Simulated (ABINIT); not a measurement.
## A GW chain in ABINIT: TlBr (Pm-3m)

How does a plane-wave GW calculation on TlBr (Pm-3m) run from the first input to the gap?

Calculated with ABINIT 10.8.3; PBE and many-body steps on it, plane waves.

Report form: the programs' logs are mostly left out.

## (1) Starting point

It takes space group Pm-3m (No. 221, cubic). Conventional cell: a = 3.980 Å, b = 3.980 Å, c = 3.980 Å, α = 90.00°, β = 90.00°, γ = 90.00°. Nearest to Tl lie 8 Br at 3.45 Å. Nearest to Br lie 8 Tl at 3.45 Å. Farther neighbours and most contacts between anions are not listed.

The cell and positions come from the Crystallography Open Database and are kept as given unless a step says otherwise. Spin-orbit coupling is left out unless a step names it.

## (2) Ground state

This step: ABINIT 10.8.3; DFT, PBE, plane waves, norm-conserving pseudopotentials.

The ground-state density comes first.

Input file run.abi:

```
acell 3*1.0 Angstrom
rprim 
  3.980000000000 0.000000000000 0.000000000000
  0.000000000000 3.980000000000 0.000000000000
  0.000000000000 0.000000000000 3.980000000000
ntypat 2
znucl 81 35
natom 2
typat 1 2
xred 
  0.000000000000 0.000000000000 0.000000000000
  0.500000000000 0.500000000000 0.500000000000
pp_dirpath "pseudos"
pseudos "Tl.upf, Br.upf"
ecut 34
ngkpt 6 6 6
nshiftk 1
shiftk 0 0 0
kptopt 1
chksymbreak 0
nband 24
occopt 1
tolvrs 1e-10
nstep 60
prtwf 0
optforces 0
optstress 0
indata_prefix "in"
outdata_prefix "out"
tmpdata_prefix "tmp"
```

Launch:

```
$ OMP_NUM_THREADS=1 mpirun -n 8 abinit run.abi > log
```

Wall time 11 s (8 MPI ranks of Intel Xeon Platinum 8488C (Sapphire Rapids), shared host); peak memory 0.64 GiB; 88 s of CPU time.

Numbers from this step:

| Quantity | Value |
| --- | --- |
| total energy | -8884.3398 eV |
| gap | 1.863 eV |
| k of the valence top | 0.5, 0, 0 |
| k of the conduction bottom | 0.5, 0, 0 |
| least direct gap | 1.863 eV |

The gap is direct, at (0.500, 0.000, 0.000).

## (3) Bands along the symmetry lines

The cheap functional maps the bands first; the places of the edges decide which points the dearer methods must see.

Input file run.abi:

```
acell 3*1.0 Angstrom
rprim 
  3.980000000000 0.000000000000 0.000000000000
  0.000000000000 3.980000000000 0.000000000000
  0.000000000000 0.000000000000 3.980000000000
ntypat 2
znucl 81 35
natom 2
typat 1 2
xred 
  0.000000000000 0.000000000000 0.000000000000
  0.500000000000 0.500000000000 0.500000000000
pp_dirpath "pseudos"
pseudos "Tl.upf, Br.upf"
ecut 34
iscf -2
irdden 1
kptopt 0
nkpt 50
kpt 
  0.00000000 0.00000000 0.00000000
  0.00000000 0.06250000 0.00000000
  0.00000000 0.12500000 0.00000000
  0.00000000 0.18750000 0.00000000
  0.00000000 0.25000000 0.00000000
  0.00000000 0.31250000 0.00000000
  0.00000000 0.37500000 0.00000000
  0.00000000 0.43750000 0.00000000
  0.00000000 0.50000000 0.00000000
  0.06250000 0.50000000 0.00000000
  0.12500000 0.50000000 0.00000000
  0.18750000 0.50000000 0.00000000
  0.25000000 0.50000000 0.00000000
  0.31250000 0.50000000 0.00000000
  0.37500000 0.50000000 0.00000000
  0.43750000 0.50000000 0.00000000
  0.50000000 0.50000000 0.00000000
  0.43750000 0.43750000 0.00000000
  0.37500000 0.37500000 0.00000000
  0.31250000 0.31250000 0.00000000
  0.25000000 0.25000000 0.00000000
  0.18750000 0.18750000 0.00000000
  0.12500000 0.12500000 0.00000000
  0.06250000 0.06250000 0.00000000
  0.00000000 0.00000000 0.00000000
  0.06250000 0.06250000 0.06250000
  0.12500000 0.12500000 0.12500000
  0.18750000 0.18750000 0.18750000
  0.25000000 0.25000000 0.25000000
  0.31250000 0.31250000 0.31250000
  0.37500000 0.37500000 0.37500000
  0.43750000 0.43750000 0.43750000
  0.50000000 0.50000000 0.50000000
  0.43750000 0.50000000 0.43750000
  0.37500000 0.50000000 0.37500000
  0.31250000 0.50000000 0.31250000
  0.25000000 0.50000000 0.25000000
  0.18750000 0.50000000 0.18750000
  0.12500000 0.50000000 0.12500000
  0.06250000 0.50000000 0.06250000
  0.00000000 0.50000000 0.00000000
  0.50000000 0.50000000 0.50000000
  0.50000000 0.50000000 0.43750000
  0.50000000 0.50000000 0.37500000
  0.50000000 0.50000000 0.31250000
  0.50000000 0.50000000 0.25000000
  0.50000000 0.50000000 0.18750000
  0.50000000 0.50000000 0.12500000
  0.50000000 0.50000000 0.06250000
  0.50000000 0.50000000 0.00000000
istwfk *1
nband 26
nbdbuf 2
tolwfr 1e-08
nstep 40
prtwf 0
prtvol 0
indata_prefix "in"
outdata_prefix "out"
tmpdata_prefix "tmp"
```

Wall time 12 s (8 MPI ranks); peak memory 0.62 GiB.

Numbers from this step:

```
gap                        : 1.863 eV
k of the valence top       : 0, 0.5, 0
k of the conduction bottom : 0, 0.5, 0
least direct gap           : 1.863 eV
```

The gap is 1.863 eV, as in the run before at this level.

Electronic bands along the path, in eV, zero at the top of the highest filled band:

```csv
point,band 16,band 17,band 18,band 19,band 20,band 21,band 22,band 23
Γ,-4.65,-1.30,-1.30,-1.30,7.02,7.02,7.23,7.23
halfway,-5.10,-1.07,-1.07,-0.92,4.08,6.49,6.49,7.40
X,-5.53,-0.80,-0.80,0.00,1.86,5.77,5.77,8.02
halfway,-4.99,-2.10,-1.12,-0.76,3.40,5.11,6.39,8.68
M,-3.75,-2.93,-2.93,-0.72,4.87,4.87,7.39,7.70
halfway,-4.98,-2.18,-0.92,-0.37,3.63,5.45,6.50,8.65
Γ,-4.65,-1.30,-1.30,-1.30,7.02,7.02,7.23,7.23
halfway,-4.73,-1.84,-1.84,-0.57,4.45,4.45,4.91,9.99
R,-2.75,-1.92,-1.92,-1.92,2.15,2.15,2.15,12.81
halfway,-4.47,-2.07,-1.43,-1.39,3.49,3.64,5.83,9.76
X,-5.53,-0.80,-0.80,0.00,1.86,5.77,5.77,8.02
jump to R,-2.75,-1.92,-1.92,-1.92,2.15,2.15,2.15,12.81
halfway,-3.34,-2.49,-2.49,-1.38,3.42,3.42,4.13,9.71
M,-3.75,-2.93,-2.93,-0.72,4.87,4.87,7.39,7.70
```

## (4) Empty states on the mesh, 4×4×4 mesh, 361 bands

The sums over transitions need many empty states on a uniform mesh; this step solves for them.

Input file run.abi:

```
acell 3*1.0 Angstrom
rprim 
  3.980000000000 0.000000000000 0.000000000000
  0.000000000000 3.980000000000 0.000000000000
  0.000000000000 0.000000000000 3.980000000000
ntypat 2
znucl 81 35
natom 2
typat 1 2
xred 
  0.000000000000 0.000000000000 0.000000000000
  0.500000000000 0.500000000000 0.500000000000
pp_dirpath "pseudos"
pseudos "Tl.upf, Br.upf"
ecut 34
ngkpt 4 4 4
nshiftk 1
shiftk 0 0 0
kptopt 1
chksymbreak 0
irdden 1
istwfk *1
nband 361
prtvol 0
optdriver 6
gwr_task "HDIAGO"
paral_kgb 0
occopt 1
indata_prefix "in"
outdata_prefix "out"
tmpdata_prefix "tmp"
```

Run time: 76 s. Hardware: 8 MPI ranks; peak memory 7.5 GiB; 10 min of CPU time.

This step gave:

```
gap                                                           : 1.862 eV
k of the valence top                                          : 0.5, 0, 0
k of the conduction bottom                                    : 0.5, 0, 0
least direct gap                                              : 1.862 eV
k points computed                                             : 10
lowest point of the top converged band, above the valence top : 167.0748 eV
```

On this mesh the gap is 1.862 eV.

## (5) Screening, 4×4×4 mesh, 353 bands, screening to 228.6 eV

The RPA dielectric matrix is built and inverted for each q.

This step: RPA screening on PBE, plane waves, norm-conserving pseudopotentials.

run.abi: that of step 4 with these lines changed.

```diff
@@ -20,10 +20,11 @@
 chksymbreak 0
-irdden 1
 istwfk *1
-nband 361
-prtvol 0
-optdriver 6
-gwr_task "HDIAGO"
-paral_kgb 0
 occopt 1
+irdwfk 1
+optdriver 3
+nband 353
+ecuteps 8.4
+inclvkb 2
+awtr 1
+symchi 1
 indata_prefix "in"
```

Wall time 2.8 min (8 MPI ranks); peak memory 3.4 GiB.

Numbers from this step:

```
ε∞ with local fields, on this mesh, along the program's q direction : 6.527
the same without local fields                                       : 7.553
plasma frequency                                                    : 28.83 eV
plane waves in the screening matrix                                 : 485
```

Local fields lower ε∞ by 14 %. On a Γ-centred mesh this coarse the value itself is usually too large, while a short band sum pulls it down.

## (6) Self-energy, 4×4×4 mesh, 353 bands, screening to 228.6 eV

The self-energy is evaluated for the states that the input lists, and the levels follow from it, in one-shot runs by the linearised quasiparticle equation.

This step: G0W0 on PBE, plane waves, norm-conserving pseudopotentials.

run.abi: that of step 5 with these lines changed.

```diff
@@ -23,8 +23,17 @@
 irdwfk 1
-optdriver 3
+optdriver 4
 nband 353
+gwcalctyp 0
+ecutsigx 34
+symsigma 1
+nkptgw 2
+kptgw 
+  0.5000000000 0.0000000000 0.0000000000
+  0.0000000000 0.0000000000 0.0000000000
+bdgw 
+  17 22
+  17 21
 ecuteps 8.4
-inclvkb 2
-awtr 1
-symchi 1
+irdscr 1
+ppmodel 1
 indata_prefix "in"
```

It took 69 s on 8 MPI ranks; peak memory 3.7 GiB.

Numbers from this step:

- G0W0 gap on the points computed: 3.541 eV
- starting gap on the mesh: 1.862 eV
- k of the valence top: 0.5, 0, 0
- k of the conduction bottom: 0.5, 0, 0
- Z at the valence top: 0.806
- Z at the conduction bottom: 0.832
- least direct G0W0 gap on the computed points: 3.541 eV

The gap on the mesh goes from 1.86 eV to 3.54 eV, a correction of +1.68 eV.

Limits: finite bands, cutoff and mesh; no spin-orbit coupling; coarse k mesh. v1 is the top filled band, c1 the lowest empty one. The levels before and after the correction (eV, zero at the valence-band top of each column):

```csv
,conduction bottom,valence top
Kohn-Sham,1.86,0.00
G0W0,3.54,0.00
```

```csv
,level,energy (eV)
Kohn-Sham,(0.5 0 0) v3-v2,-0.802
Kohn-Sham,(0.5 0 0) v1,0.000
Kohn-Sham,(0.5 0 0) c1,1.862
Kohn-Sham,(0.5 0 0) c2-c3,5.772
G0W0,(0.5 0 0) v3-v2,-1.122
G0W0,(0.5 0 0) v1,0.000
G0W0,(0.5 0 0) c1,3.541
G0W0,(0.5 0 0) c2-c3,7.853
```

## (7) Where the time went

Times are wall times on 8 MPI ranks of Intel Xeon Platinum 8488C (Sapphire Rapids), shared host, good to a factor of about two.

```csv
step,time,share,memory (GiB)
ground state,11 s,3 %,0.64
bands along the symmetry lines,12 s,4 %,0.62
empty states on the mesh,76 s,23 %,7.5
screening,2.8 min,50 %,3.4
self-energy,69 s,20 %,3.7
```

## (8) Outcome

| Quantity | Value |
| --- | --- |
| PBE gap | 1.86 eV, direct |
| G0W0 gap on the mesh | 3.54 eV |
| GW settings | 4×4×4 mesh, 353 bands, screening to 228.6 eV, Godby-Needs plasmon pole |
| known limits | not at the basis limit; no spin-orbit coupling; coarse k mesh |

In words: G0W0 moves the gap on the mesh from 1.86 eV to 3.54 eV (+1.68 eV), with Z of 0.81 and 0.83 at the edges. Local fields lower the RPA ε∞ on this mesh from 7.55 to 6.53; a Γ-centred mesh this coarse tends to raise both, most where the direct gap is narrow, while a short band sum lowers them. Only 2 of the mesh's irreducible points were corrected, so a valley elsewhere could overtake. The dearest step here is «screening». Bands and cutoff are finite, so the gap is not at the basis limit. The miss can reach some tenths of an eV and take either sign; the mesh is an error of its own. In the G0W0 run levels were corrected at 2 k points alone, so a gap called «on the mesh» is the least over those, and an edge elsewhere would be missed. The 4×4×4 mesh is coarse for this cell, which bears on the long-range parts of exchange and screening. Where an edge is built on 6p states of lead, bismuth or thallium, scalar-relativistic gaps usually stand too wide, by a few tenths to over one eV. The many-body steps are scalar-relativistic: spin-orbit coupling is not in them.

[Paths, hosts, dates, memory and timing lines, banners, echoed tables and standing remarks are left out of the program output.]

[Logs are printed without paths, hosts, clocks, repeated set-up lines and the standing remarks that a program may print on its own settings, such as how far it seeks lower states.]

[Runs of the session that timed out or met a known fault of the program may be left out.]

[Hosts, paths, dates, database ids (printed as entryN), source tags and the programs' standing remarks are cut or masked in the printed files.]

[G0W0 gaps are taken among the corrected bands and points alone; a level outside them can change the order at an edge.]

[Where the unnamed code stands beside ABINIT at settings called matched, ABINIT's density can come from a denser mesh and the files from another edition; pairs whose starting gaps differed by over 0.03 eV were left out, so agreement reads better than it is.]
